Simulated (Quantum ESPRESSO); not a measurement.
# MnB: orders under volume, part 2 of 2

Wanted: the trend of the moments of MnB with volume.

Quantum ESPRESSO 7.5; PBE; plane waves with GBRV 1.5 PBE potentials, no spin-orbit coupling.

So far, absolute magnetization (μB): step 2 (volume 0.92, ferro ++++) 7.79; step 3 (volume 0.92, antiferro +--+) 4.47.

## (5) Volume 1.08, ferro ++++

The input, pw.in:

```
&CONTROL
  calculation = 'scf'
  prefix = 'pwscf'
  outdir = './tmp'
  pseudo_dir = './pseudo'
  disk_io = 'nowf'
  tprnfor = .true.
  tstress = .true.
/
&SYSTEM
  ibrav = 0
  celldm(1) = 8
  nat = 8
  ntyp = 2
  ecutwfc = 40
  ecutrho = 280
  nbnd = 55
  occupations = 'smearing'
  smearing = 'fd'
  degauss = 0.00367493
  nspin = 2
  starting_magnetization(1) = 0.2333
  starting_magnetization(2) = 0
/
&ELECTRONS
  conv_thr = 1.6d-08
  electron_maxstep = 150
  mixing_beta = 0.3
/
ATOMIC_SPECIES
Mn     54.9380 mn_pbe_v1.5.uspp.F.UPF
B      10.8100 b_pbe_v1.4.uspp.F.UPF
CELL_PARAMETERS alat
   1.3482592236092    0.0000000000000    0.0000000000000
   0.0000000000000    0.7214514049340    0.0000000000000
   0.0000000000000    0.0000000000000    1.0051007907514
ATOMIC_POSITIONS crystal
Mn      0.1758800000    0.2500000000    0.1208300000
Mn      0.3241200000    0.7500000000    0.6208300000
Mn      0.6758800000    0.2500000000    0.3791700000
Mn      0.8241200000    0.7500000000    0.8791700000
B       0.0341000000    0.2500000000    0.6128000000
B       0.4659000000    0.7500000000    0.1128000000
B       0.5341000000    0.2500000000    0.8872000000
B       0.9659000000    0.7500000000    0.3872000000
K_POINTS automatic
6 10 8 0 0 0
```

The run is started by

```sh
$ OMP_NUM_THREADS=1 mpirun -n 4 pw.x -nk 4 -in pw.in > pw.out
```

What it wrote:

```text
     [... lines left out ...]
Program PWSCF v.7.5 starts
     [... lines left out ...]
     number of atoms/cell      =            8
     [... lines left out ...]
     number of electrons       =        72.00
     number of Kohn-Sham states=           55
     kinetic-energy cutoff     =      40.0000  Ry
     charge density cutoff     =     280.0000  Ry
     scf convergence threshold =      1.6E-08
     [... lines left out ...]
      8 Sym. Ops., with inversion, found ( 6 have fractional translation)
     [... lines left out ...]
     number of k points=   120  Fermi-Dirac smearing, width (Ry)=  0.0037
     [... lines left out ...]
     iteration # 12     ecut=    40.00 Ry     beta= 0.30
     [... lines left out ...]
     Magnetic moment per site  (integrated on atomic sphere of radius R)
     atom   1 (R=0.219)  charge= 12.7473  magn=  2.0698
     atom   2 (R=0.219)  charge= 12.7473  magn=  2.0698
     atom   3 (R=0.219)  charge= 12.7473  magn=  2.0698
     atom   4 (R=0.219)  charge= 12.7473  magn=  2.0698
     atom   5 (R=0.180)  charge=  1.4652  magn= -0.0886
     atom   6 (R=0.180)  charge=  1.4652  magn= -0.0886
     atom   7 (R=0.180)  charge=  1.4652  magn= -0.0886
     atom   8 (R=0.180)  charge=  1.4652  magn= -0.0886
     [... lines left out ...]
     the Fermi energy is    15.5003 ev
!    total energy              =    -870.65966044 Ry
     estimated scf accuracy    <          8.7E-09 Ry
     smearing contrib. (-TS)   =      -0.00154855 Ry
     [... lines left out ...]
     total magnetization       =     8.18 Bohr mag/cell
     absolute magnetization    =     9.39 Bohr mag/cell
     convergence has been achieved in  12 iterations
     [... lines left out ...]
     Total force =     0.014996     Total SCF correction =     0.000127
     [... lines left out ...]
          total   stress  (Ry/bohr**3)                   (kbar)     P=     -221.22
     [... lines left out ...]
```

Run time: 2.7 min. Hardware: 4 MPI ranks of Arm Neoverse V1, shared host; peak memory 0.83 GiB.

Read from the output:

```
smearing term TS       : 0.02107 eV
pressure               : -22.12 GPa
magnetization          : 8.18 μB
absolute magnetization : 9.391 μB
final state            : ferromagnetic
largest moment         : 2.070 μB
```

## (6) An input with a fault

As a test, an input with a fault in it is run.

Edit pw.in of step 5 so:

```diff
@@ -11,3 +11,2 @@
   ibrav = 0
-  celldm(1) = 8
   nat = 8
@@ -26,3 +25,3 @@
   conv_thr = 1.6d-08
-  electron_maxstep = 150
+  electron_maxstep = 100
   mixing_beta = 0.3
@@ -32,6 +31,6 @@
 B      10.8100 b_pbe_v1.4.uspp.F.UPF
-CELL_PARAMETERS alat
-   1.3482592236092    0.0000000000000    0.0000000000000
-   0.0000000000000    0.7214514049340    0.0000000000000
-   0.0000000000000    0.0000000000000    1.0051007907514
+CELL_PARAMETERS angstrom
+   5.5631820000    0.0000000000    0.0000000000
+   0.0000000000    2.9768500000    0.0000000000
+   0.0000000000    0.0000000000    4.1472430000
 ATOMIC_POSITIONS crystal
@@ -47 +46,3 @@
 6 10 8 0 0 0
+HUBBARD {ortho-atomic}
+U Mn-6f 5.0
```

What it wrote:

```text
     [... lines left out ...]
Program PWSCF v.7.5 starts
     [... lines left out ...]
     Error in routine determine_hubbard_occ (1):
     Mismatch between the requested and available manifolds
 %%%%%%%%%%%%%%%%%%%%%%%%%%%%%%%%%%%%%%%%%%%%%%%%%%%%%%%%%%%%%%%%%%%%%%%%%%%%%%
     stopping ...
```

Wall time 0.61 s (4 MPI ranks); peak memory 0.05 GiB.

The input was rejected at the start.

The program's message: “determine_hubbard_occ (1): Mismatch between the requested and available manifolds”

The fault put into the input: a U on a shell that the file lacks.

## (7) All points

The runs not shown differ from these in the moved quantity alone.

States, by row:

```
volume     ferro ++++     antiferro +--+  no spin polarisation
  0.92  ferromagnetic  antiferromagnetic          non-magnetic
  0.96  ferromagnetic  antiferromagnetic          non-magnetic
     1  ferromagnetic  antiferromagnetic          non-magnetic
  1.04  ferromagnetic  antiferromagnetic          non-magnetic
  1.08  ferromagnetic  antiferromagnetic          non-magnetic
```

The largest site moment by volume:

```
volume (factor)  ferro ++++ (μB)  antiferro +--+ (μB)
         0.9200             1.72                0.994
         0.9600             1.83                 1.19
         1.0000             1.92                 1.38
         1.0400             2.00                 1.57
         1.0800             2.07                 1.76
```

The energy less that of the parallel start by volume; values in meV a seeded atom:

```csv
volume (factor),antiferro +--+,no spin polarisation
0.9200,138,157
0.9600,162,207
1.0000,182,256
1.0400,196,306
1.0800,204,354
```

Table of energy over the lowest by volume; values in meV an atom:

| volume (factor) | ferro ++++ | antiferro +--+ | no spin polarisation |
| --- | --- | --- | --- |
| 0.9200 | 21.4 | 90.4 | 99.9 |
| 0.9600 | 0 | 81.2 | 103 |
| 1.0000 | 3.53 | 94.6 | 132 |
| 1.0400 | 27.4 | 125 | 180 |
| 1.0800 | 67.7 | 170 | 245 |

## (8) Summary of results

| Quantity | Value |
| --- | --- |
| moment, parallel start | 1.72 to 2.07 μB |
| states met from these starts | antiferromagnetic and ferromagnetic |

In words: The moment of the parallel start goes from 1.72 μB at 0.92 to 2.07 μB at 1.08. The net moment of the cell goes from 7.05 to 8.18 μB. The radius of the spheres follows the nearest distance, so part of the change of the site moments is the spheres'. The largest moment of the start antiferro +--+ lies between 0.994 and 1.76 μB. The start antiferro +--+ lies over the parallel one at every finished point, by 138 to 204 meV a seeded atom.

[Logs and program files are shortened in this print: banners, set-up blocks, solver, clock and traceback lines can be left out without a mark of their own.]

[Logs are printed without paths, hosts, clocks, repeated set-up lines and the standing remarks that a program may print on its own settings, such as how far it seeks lower states.]

[Hosts, paths, dates, database ids (printed as entryN), source tags and the programs' standing remarks are cut or masked in the printed files.]

[Where a cell is said to come from a database of computed structures, the database is the Materials Project.]
